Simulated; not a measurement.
## CdI2 (model structure): what the settings do to the optical spectrum

Settings are changed, step by step, from a base run on CdI2 (model structure). The cell was made here by substitution or stacking, whether or not such a phase is known.

Calculated with an electronic-structure code; DFT, PBE, plane-wave PAW, default files, scalar-relativistic, independent-particle optical response without local fields.

In doubt: masses and optical values from hybrid runs of this build are listed as unsure, which bears on optical spectra.

### 1. The structure

The cell holds 3 atoms: 2 I and 1 Cd. Its edges and angles: a = 4.302 Å, b = 4.302 Å, c = 30.578 Å, α = 90.0°, β = 90.0°, γ = 60.0°. All Br replaced by I in a single layer of CdBr2. Vacuum lies along c. The height across the vacuum is the one that the program set for its solve, not the one typed.

### 2. Relaxation

Spectra hang on bond lengths, so the cell is first brought to its minimum.

This step: DFT, PBE, plane-wave PAW, default files, scalar-relativistic, relaxation.

Contents of input.yaml:

```yaml
crystal:
  lattice:
    - [4.30179688, 0.0, 0.0]
    - [2.15089844, 3.72546537, 0.0]
    - [0.0, 0.0, 19.11166667]
  atoms:
    - { symbol: I, position: [0.0, 0.0, 0.58865788] }
    - { symbol: I, position: [0.33333333, 0.33333333, 0.41134212] }
    - { symbol: Cd, position: [0.66666667, 0.66666667, 0.5] }
  periodic: [true, true, false]
kpoints:
  mp_grid: { grid: [7, 7, 1] }
scf:
  occupations: { method: fermi_dirac, width: 0.05 }
hamiltonian:
  xc: pbe
  pseudopotentials: { kind: paw }
output:
  forces: true
  stress: true
relax:
  f_tol: 0.02
  max_steps: 50
  cell: {}
```

On the command line:

```sh
$ dft run input.yaml --threads 4 --pin off --max-ram 8192MiB --backend cpu --events-out ev --progress --plain --runs-dir out
```

Numbers of over 12 decimals in the logs are rounded to 6 here.

Log:

```text
[...]
F+E_penalty+E_count = -23282.03936341 eV   max|allowed force component| = 2.642e-3 eV/Å   (the final SCF, on the basis selected at the relaxed cell)
  cell:  # Å, volume = 495.9724 Å³
    - [4.327746, 0, 0]
    - [2.163873, 3.747938, 0]
    - [0, 0, 30.577599]
  atoms:
    - { symbol: I, position: [0, 0, 0.368722] }
    - { symbol: I, position: [0.333333, 0.333333, 0.256300] }
    - { symbol: Cd, position: [0.666667, 0.666667, 0.312511] }
[key lines of the parts left out:]
SCF converged after 7 iterations
Free energy (F): -23282.039363 eV
Fermi energy:    -5.119917 eV
P = ½ c Tr σ = 0.0079 N/m
```

Wall time 11 s (4 threads of Intel Xeon 6975P-C (Granite Rapids), shared host); peak memory 0.9 GiB; 35 s of CPU time.

With the open boundary the program solves in a cell lengthened to 30.6 Å along the normal; volumes below are of that cell.

The steps of the relaxation:

| step | energy less that of the first step (eV) | largest force component (eV/Å) | volume (Å³) |
| --- | --- | --- | --- |
| 1 | 0.0000 | 0.1705 | 490.04 |
| 2 | -0.0043 | 0.0986 | 491.07 |
| 3 | -0.0069 | 0.0051 | 492.84 |
| 4 | -0.0071 | 0.0047 | 494.39 |
| 5 | -0.0071 | 0.0027 | 495.97 |
| 6* | -0.0073 | 0.0026 | 495.97 |

Relaxation steps marked * repeat the geometry before them on a plane-wave basis chosen anew for their cell, so energy and pressure can jump there.

The run keeps the 12 symmetry operations that it works with, so distortions that break them were not tested.

| cell as run | before | after | change |
| --- | --- | --- | --- |
| a (Å) | 4.302 | 4.328 | +0.6 % |
| b (Å) | 4.302 | 4.328 | +0.6 % |

The atoms that moved most (Å, along periodic axes as changes of fractional coordinates times the final cell, across vacuum about the mean position):

| atom | dx | dy | dz | length |
| --- | --- | --- | --- | --- |
| I1 | 0.000 | 0.000 | 0.024 | 0.024 |
| I2 | 0.000 | 0.000 | -0.024 | 0.024 |

The relaxed structure:

```cif
data_structure
_symmetry_space_group_name_H-M 'P 1'
_symmetry_Int_Tables_number 1
_cell_length_a 4.3277
_cell_length_b 4.3277
_cell_length_c 30.5776
_cell_angle_alpha 90.000
_cell_angle_beta 90.000
_cell_angle_gamma 60.000
_cell_volume 495.97
loop_
_atom_site_label
_atom_site_type_symbol
_atom_site_fract_x
_atom_site_fract_y
_atom_site_fract_z
_atom_site_occupancy
I1 I 0.00000 0.00000 0.36872 1
I2 I 0.33333 0.33333 0.25630 1
Cd3 Cd 0.66667 0.66667 0.31251 1
```

The relaxation ends with a largest force component of 0.0026 eV/Å.

### 3. Spectrum

The spectrum is a sum over vertical transitions between filled and empty bands at the fixed density, so many empty bands are needed.

This step: DFT, PBE, plane-wave PAW, default files, scalar-relativistic, independent-particle optical response without local fields.

Contents of input.yaml:

```yaml
crystal:
  lattice:
    - [4.327745604, 0.0, 0.0]
    - [2.163872802, 3.7479376342, 0.0]
    - [0.0, 0.0, 18.44]
  atoms:
    - { symbol: I, position: [0.0, 0.0, 0.593210603] }
    - { symbol: I, position: [0.3333333333, 0.3333333333, 0.406789397] }
    - { symbol: Cd, position: [0.6666666667, 0.6666666667, 0.5] }
kpoints:
  mp_grid: { grid: [7, 7, 1] }
scf:
  occupations: { method: fixed }
hamiltonian:
  xc: pbe
  pseudopotentials: { kind: paw }
output:
  optics:
    e_range: [0, 12]
    de: 0.05
    sigma: 0.15
    nscf_kmesh: { grid: [12, 12, 1] }
    bands: { spectra_wanted_up_to: 12 }
```

Log:

```text
[...]
Crystal: 3 atoms, lattice volume = 299.099 Å³
Basis set: ecut = 420 eV, 5899 PW (Γ)
Bands: 33, of which v1, the nominal top of the filled ones, is band 27 counted from 1 (26 counted from 0)
[...]
k-points: 8 of 49
[...]
SCF 1 converged in 9 iterations: F = -23282.039394 eV  dr2 = 8.40e-13
[...]
SCF converged after 9 iterations
Free energy (F): -23282.039394 eV
[...]
Fermi energy:    -1.941288 eV
[...]
(head of the table of spectra)
# eps_inf(xx yy zz) = 2.828277 2.828277 2.569168
# eps_inf_bands = all
# eps_inf_summed_bands(xx yy zz) = 2.770617 2.770617 2.511398
# eps_inf_completed(xx yy zz) = 2.828277 2.828277 2.569168
# k_sum = mesh_cells
# eps2_relative_error = 0.0011
# eps_inf_relative_error = 0.0039
# f_sum_n_eff(xx yy zz) = 19.953012 19.953012 19.903503 of n_electrons = 54.000000
# f_sum_n_eff_momentum_only(xx yy zz) = 14.448038 14.448038 14.365769
# n_bands = 67
# n_bands_set_by = photon_energy
# valid_up_to_ev = 17.008591
# evaluated_top_ev = 121.050000
# all_electron_strengths = true
# band_completion = completed
# lanczos_steps = 8
# wanted_up_to_ev = 12.000000
# change_inside_cells = 0.0004 (estimated)
```

The job ended after 16 s (4 threads; peak memory 1.3 GiB; 58 s of CPU time).

This step gave:

- static polarisability along x: 2.683 Å
- onset (0.5 % absorbance, or the direct gap if higher): 2.877 eV
- strongest absorbance peak: 5.353 eV
- peak absorbance: 19.59 %
- least direct gap on the mesh: 2.661 eV
- bands summed: 67
- spectra valid up to: 17.01 eV
- program's estimate of the k-sum error in Im epsilon: 0.11 %
- electrons in the f-sum: 19.95

The absorbance of the free sheet, E ∥ x or y has structure finer than the step of the table below, so its rows give means over 0.25 eV, whole bins alone (the curve runs from 0 to 12 eV). Peaks (eV: height): 3.950: 15.0, 5.350: 19.6, 6.650: 16.2, 7.250: 13.5, 8.200: 13.8.

Table of absorbance of the free sheet, E ∥ x or y by photon energy; means over each step:

| photon energy (eV) | absorbance of the free sheet, E ∥ x or y (%) |
| --- | --- |
| 2.25 | 0 |
| 2.50 | 0.00517 |
| 2.75 | 0.171 |
| 3.00 | 1.53 |
| 3.25 | 3.50 |
| 3.50 | 4.90 |
| 3.75 | 10.2 |
| 4.00 | 13.7 |
| 4.25 | 7.98 |
| 4.50 | 6.78 |
| 4.75 | 7.83 |
| 5.00 | 9.91 |
| 5.25 | 17.0 |
| 5.50 | 15.4 |
| 5.75 | 9.54 |
| 6.00 | 7.95 |
| 6.25 | 9.66 |
| 6.50 | 14.5 |
| 6.75 | 14.4 |
| 7.00 | 11.0 |
| 7.25 | 13.1 |
| 7.50 | 11.3 |
| 7.75 | 10.0 |
| 8.00 | 11.2 |
| 8.25 | 12.8 |
| 8.50 | 10.1 |
| 8.75 | 9.47 |
| 9.00 | 8.36 |
| 9.25 | 7.16 |
| 9.50 | 6.44 |
| 9.75 | 6.61 |
| 10.00 | 6.16 |
| 10.25 | 6.14 |
| 10.50 | 6.56 |
| 10.75 | 5.55 |
| 11.00 | 5.16 |
| 11.25 | 4.73 |
| 11.50 | 4.31 |
| 11.75 | 4.05 |

### 4. PBE on a coarse mesh, 6×6×1

A hybrid is affordable only on a coarse mesh and without interpolation, so the base functional is run as a yardstick in that way too.

input.yaml, the sections that differ from step 3:

```yaml
kpoints:
  mp_grid: { grid: [4, 4, 1] }
scf:
  occupations: { method: fixed }
  n_extra_bands: 16
output:
  optics:
    e_range: [0, 12]
    de: 0.05
    sigma: 0.15
    nscf_kmesh: { grid: [6, 6, 1] }
    kdotp_interpolation: "off"
    bands: scf
# crystal, hamiltonian: as in step 3
```

Log:

```text
[...]
Crystal: 3 atoms, lattice volume = 299.099 Å³
Basis set: ecut = 420 eV, 5899 PW (Γ)
Bands: 43, of which v1, the nominal top of the filled ones, is band 27 counted from 1 (26 counted from 0)
[...]
k-points: 4 of 16
[...]
SCF 1 converged in 10 iterations: F = -23282.018603 eV  dr2 = 2.39e-12
[...]
SCF converged after 10 iterations
Free energy (F): -23282.018603 eV
[...]
Fermi energy:    -1.942521 eV
[...]
(head of the table of spectra)
# eps_inf(xx yy zz) = 2.740965 2.740965 2.446963
# eps_inf_bands = summed_by_request
# eps_inf_summed_bands(xx yy zz) = 2.740965 2.740965 2.446963
# k_sum = mesh_points (output.optics.kdotp_interpolation: off)
# eps_inf_relative_error = 0.0228
# f_sum_n_eff(xx yy zz) = 15.398229 15.398229 15.143218 of n_electrons = 54.000000
# f_sum_n_eff_momentum_only(xx yy zz) = 11.988903 11.988903 11.736836
# n_bands = 43
# valid_up_to_ev = 10.577731
# loss_band_truncation_warned_of = loss_summed_bands_xx loss_summed_bands_yy loss_summed_bands_zz
# evaluated_top_ev = 114.150000
# all_electron_strengths = true
```

It took 2.7 s on 4 threads; peak memory 0.59 GiB; 8.3 s of CPU time.

This step gave:

```
static polarisability along x : 2.555 Å
least direct gap on the mesh  : 2.656 eV
bands summed                  : 43
spectra valid up to           : 10.58 eV
electrons in the f-sum        : 15.40
```

The sum runs over mesh points 0.28 Å⁻¹ apart with no interpolation, so peaks are partly noise of the mesh and static values carry its error.

The runs together. The absorbance of the free sheet by photon energy; read off at these points:

| photon energy (eV) | base run (%) | PBE on a coarse mesh, 6×6×1 (%) |
| --- | --- | --- |
| 2.50 | 0.00185 | 0 |
| 3.00 | 1.45 | 4.24 |
| 3.50 | 4.68 | 1.99 |
| 3.85 | 13.3 | 19.4 |
| 4.00 | 14.7 | 10.9 |
| 4.50 | 6.65 | 8.56 |
| 5.00 | 9.46 | 10.2 |
| 5.30 | 18.9 | 23.6 |
| 5.35 | 19.6 | 22.6 |
| 5.50 | 15.4 | 8.49 |
| 6.00 | 7.83 | 2.73 |
| 6.50 | 14.7 | 17.1 |
| 6.65 | 16.2 | 17.9 |
| 7.00 | 10.4 | 8.56 |
| 7.25 | 13.5 | 16.2 |
| 7.50 | 11.2 | 14.3 |
| 8.00 | 11.0 | 8.27 |
| 8.20 | 13.8 | 10.8 |
| 8.50 | 9.88 | 12.8 |
| 9.00 | 8.35 | 6.46 |
| 9.50 | 6.41 | 5.15 |
| 10.00 | 6.08 | 6.17 |
| 10.50 | 6.67 | 7.22 |
| 11.00 | 5.22 | - |
| 11.50 | 4.28 | - |
| 12.00 | 3.71 | - |

The static polarisability goes from 2.68 to 2.55 Å and the least direct gap stays at 2.66 eV, in 17 % of the base run's time.

### 5. Hybrid HSE06

A hybrid functional mixes in exact exchange, which opens the gap towards quasiparticle values at a higher cost.

This step: DFT, HSE06, plane-wave PAW, default files, scalar-relativistic, independent-particle optical response without local fields.

input.yaml: that of step 4 with these lines changed.

```diff
@@ -15,3 +15,3 @@
 hamiltonian:
-  xc: pbe
+  xc: hse06
   pseudopotentials: { kind: paw }
@@ -23,3 +23,2 @@
     nscf_kmesh: { grid: [6, 6, 1] }
-    kdotp_interpolation: "off"
     bands: scf
```

Log:

```text
[...]
Crystal: 3 atoms, lattice volume = 299.099 Å³
Basis set: ecut = 420 eV, 5899 PW (Γ)
Bands: 43, of which v1, the nominal top of the filled ones, is band 27 counted from 1 (26 counted from 0)
[...]
k-points: 4 of 16
[...]
SCF 4 converged in 3 iterations: F = -23295.263362 eV  dr2 = 9.10e-12
[...]
Free energy (F): -23295.263362 eV
[...]
Fermi energy:    -2.619342 eV
[...]
(head of the table of spectra)
# eps_inf(xx yy zz) = 2.310175 2.310175 2.130640
# eps_inf_bands = summed_by_request
# eps_inf_summed_bands(xx yy zz) = 2.310175 2.310175 2.130640
# k_sum = mesh_points (a hybrid's exchange is known at the k-points alone)
# f_sum_n_eff(xx yy zz) = 16.759017 16.759017 16.436655 of n_electrons = 54.000000
# f_sum_n_eff_momentum_only(xx yy zz) = 10.496828 10.496828 10.255621
# n_bands = 43
# valid_up_to_ev = 8.743904
[...]
# evaluated_top_ev = 120.250000
# all_electron_strengths = true
```

It took 3.8 min on 4 threads; peak memory 2.4 GiB.

This step gave:

```
static polarisability along x : 1.923 Å
least direct gap on the mesh  : 3.640 eV
spectra valid up to           : 8.744 eV
electrons in the f-sum        : 16.76
```

The sum runs over mesh points 0.28 Å⁻¹ apart with no interpolation, so peaks are partly noise of the mesh and static values carry its error.

The runs together. The absorbance of the free sheet by photon energy; read off at these points:

| photon energy (eV) | yardstick (%) | hybrid HSE06 (%) |
| --- | --- | --- |
| 2.500 | 0 | 0 |
| 2.750 | 0.104 | 0 |
| 3.000 | 4.24 | 0 |
| 3.250 | 2.05 | 0 |
| 3.500 | 1.99 | 0 |
| 3.750 | 15.8 | 0.0586 |
| 3.850 | 19.4 | 0.565 |
| 4.000 | 10.9 | 3.67 |
| 4.250 | 5.04 | 2.36 |
| 4.500 | 8.56 | 1.14 |
| 4.750 | 8.90 | 11.0 |
| 5.000 | 10.2 | 17.4 |
| 5.250 | 23.0 | 4.08 |
| 5.300 | 23.6 | 5.01 |
| 5.500 | 8.49 | 9.63 |
| 5.750 | 2.42 | 9.43 |
| 6.000 | 2.73 | 12.0 |
| 6.250 | 13.0 | 24.4 |
| 6.300 | 15.5 | 24.6 |
| 6.400 | 18.0 | 19.5 |
| 6.500 | 17.1 | 11.2 |
| 6.750 | 14.7 | 3.87 |
| 7.000 | 8.56 | 2.93 |
| 7.250 | 16.2 | 12.4 |
| 7.350 | 18.3 | 18.0 |
| 7.500 | 14.3 | 16.5 |
| 7.750 | 7.19 | 16.8 |
| 8.000 | 8.27 | 10.8 |
| 8.250 | 12.2 | 14.2 |
| 8.400 | 16.7 | 19.1 |
| 8.500 | 12.8 | 20.6 |
| 8.750 | 8.28 | - |
| 9.000 | 6.46 | - |
| 9.250 | 10.0 | - |
| 9.500 | 5.15 | - |
| 9.750 | 7.12 | - |
| 10.000 | 6.17 | - |
| 10.250 | 5.09 | - |
| 10.500 | 7.22 | - |

Against “PBE on a coarse mesh, 6×6×1”: The static polarisability goes from 2.55 to 1.92 Å and the least direct gap goes from 2.66 to 3.64 eV, at 83 times that run's time.

### 6. Uniaxial strain, x -4.0 %

How does the response follow a deformation of the cell?

This step: DFT, PBE, plane-wave PAW, default files, scalar-relativistic, independent-particle optical response without local fields.

Contents of input.yaml:

```yaml
crystal:
  lattice:
    - [4.1546357799, 0.0, 0.0]
    - [2.0773178899, 3.7479376342, 0.0]
    - [0.0, 0.0, 18.44]
  atoms:
    - { symbol: I, position: [0.0, 0.0, 0.593210603] }
    - { symbol: I, position: [0.3333333333, 0.3333333333, 0.406789397] }
    - { symbol: Cd, position: [0.6666666667, 0.6666666667, 0.5] }
kpoints:
  mp_grid: { grid: [7, 7, 1] }
scf:
  occupations: { method: fixed }
hamiltonian:
  xc: pbe
  pseudopotentials: { kind: paw }
output:
  optics:
    e_range: [0, 12]
    de: 0.05
    sigma: 0.15
    nscf_kmesh: { grid: [14, 14, 1] }
    bands: { spectra_wanted_up_to: 12 }
```

Log:

```text
[...]
Crystal: 3 atoms, lattice volume = 287.135 Å³
Basis set: ecut = 420 eV, 5563 PW (Γ)
Bands: 33, of which v1, the nominal top of the filled ones, is band 27 counted from 1 (26 counted from 0)
[...]
k-points: 16 of 49
[...]
SCF 1 converged in 10 iterations: F = -23282.010398 eV  dr2 = 8.93e-13
[...]
SCF converged after 10 iterations
Free energy (F): -23282.010398 eV
[...]
Fermi energy:    -1.557452 eV
[...]
(head of the table of spectra)
# eps_inf(xx yy zz) = 2.853740 2.846014 2.595337
# eps_inf_bands = all
# eps_inf_summed_bands(xx yy zz) = 2.795191 2.787567 2.536826
# eps_inf_completed(xx yy zz) = 2.853740 2.846014 2.595337
# k_sum = mesh_cells
# eps2_relative_error = 0.0008
# eps_inf_relative_error = 0.0039
# f_sum_n_eff(xx yy zz) = 20.241916 20.251091 20.226711 of n_electrons = 54.000000
# f_sum_n_eff_momentum_only(xx yy zz) = 14.527424 14.534945 14.484294
# n_bands = 67
# n_bands_set_by = photon_energy
# valid_up_to_ev = 17.101456
# evaluated_top_ev = 121.200000
# all_electron_strengths = true
# band_completion = completed
# lanczos_steps = 8
# wanted_up_to_ev = 12.000000
# change_inside_cells = 0.0004 (estimated)
```

The job ended after 38 s (4 threads; peak memory 1.8 GiB; 2.4 min of CPU time).

This step gave:

| Item | Value |
| --- | --- |
| static polarisability along x | 2.720 Å |
| onset (0.5 % absorbance, or the direct gap if higher) | 2.965 eV |
| strongest absorbance peak | 5.383 eV |
| peak absorbance | 20.16 % |
| least direct gap on the mesh | 2.681 eV |
| bands summed | 67 |
| spectra valid up to | 17.10 eV |
| program's estimate of the k-sum error in Im epsilon | 0.08 % |
| electrons in the f-sum | 20.24 |

The atoms keep their fractional positions in the strained cell; they aren't relaxed.

The static polarisability goes from 2.68 to 2.72 Å, the least direct gap goes from 2.66 to 2.68 eV, the onset goes from 2.88 to 2.96 eV and the strongest peak goes from 5.35 to 5.38 eV, at 2.3 times the base run's time.

(Continued in part 2 of 2.)

[Logs are printed without paths, hosts, clocks, repeated set-up lines and the standing remarks that a program may print on its own settings, such as how far it seeks lower states.]

[Hosts, paths, dates, database ids (printed as entryN), source tags and the programs' standing remarks are cut or masked in the printed files.]
